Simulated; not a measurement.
System: Fe3Ge, space group Pm-3m.

Symmetry: Pm-3m, No. 221, cubic system. Conventional cell: a = 3.661 Å, b = 3.661 Å, c = 3.661 Å, α = 90.00°, β = 90.00°, γ = 90.00°. Nearest to Fe lie 4 Ge at 2.59 Å and 8 Fe at 2.59 Å. Ge has 12 Fe at 2.59 Å nearest. Farther neighbours are not listed.

```cif
data_structure
_symmetry_space_group_name_H-M 'P 1'
_symmetry_Int_Tables_number 1
_cell_length_a 3.6605
_cell_length_b 3.6605
_cell_length_c 3.6605
_cell_angle_alpha 90.000
_cell_angle_beta 90.000
_cell_angle_gamma 90.000
_cell_volume 49.05
loop_
_atom_site_label
_atom_site_type_symbol
_atom_site_fract_x
_atom_site_fract_y
_atom_site_fract_z
_atom_site_occupancy
Fe1 Fe 0.00000 0.50000 0.50000 1
Fe2 Fe 0.50000 0.50000 0.00000 1
Fe3 Fe 0.50000 0.00000 0.50000 1
Ge4 Ge 0.00000 0.00000 0.00000 1
```

Level of theory: PBE; plane-wave spin-polarised DFT, collinear, PAW, self-consistent single point; PAW set soft_1. Settings: cutoff 420 eV, 8×8×8 k-mesh, Fermi-Dirac occupations, smearing width 0.05 eV, search for lower states off, initial order ferro +++, supercell matrix ([1, 0, 0], [0, 1, 0], [0, 0, 1]), start orbitals atoms, PAW set soft 1, starting moments 2.8 2.8 2.8 0 μB. The run is spin-polarised. Functional: PBE. The cell is a computed entry of a database, at its computed volume; whether it is the phase that this substance takes at low temperature was not checked, so the results belong to this structure alone. The program's own search for lower states was off in the run that this rests on.

Question: What does the calculation give for the site moment?

The site moments add up to 6.60 μB, near the cell's 6.51 μB; the space between the atoms is polarised against them. Symmetry leaves 2 kinds of site among the 4 atoms, and equivalent atoms carry values of equal size. Of the site moment by atom, the largest in size is 2.24 μB, on Fe1.

Site moment by atom:

```
atom  site moment (μB)
 Fe1              2.24
 Fe2              2.24
 Fe3              2.24
 Ge4             -0.12
```

Measured cost: 3.1 s on 4 threads of Arm Neoverse V2, shared host (SCF, PBE, spin-polarised, Fe3Ge, 4 atoms, k-mesh 8×8×8, cutoff 420 eV).

[Logs and program files are shortened in this print: banners, set-up blocks, solver, clock and traceback lines can be left out without a mark of their own.]

[Logs are printed without paths, hosts, clocks, repeated set-up lines and the standing remarks that a program may print on its own settings, such as how far it seeks lower states.]

[Hosts, paths, dates, database ids (printed as entryN), source tags and the programs' standing remarks are cut or masked in the printed files.]

[Where a cell is said to come from a database of computed structures, the database is the Materials Project.]
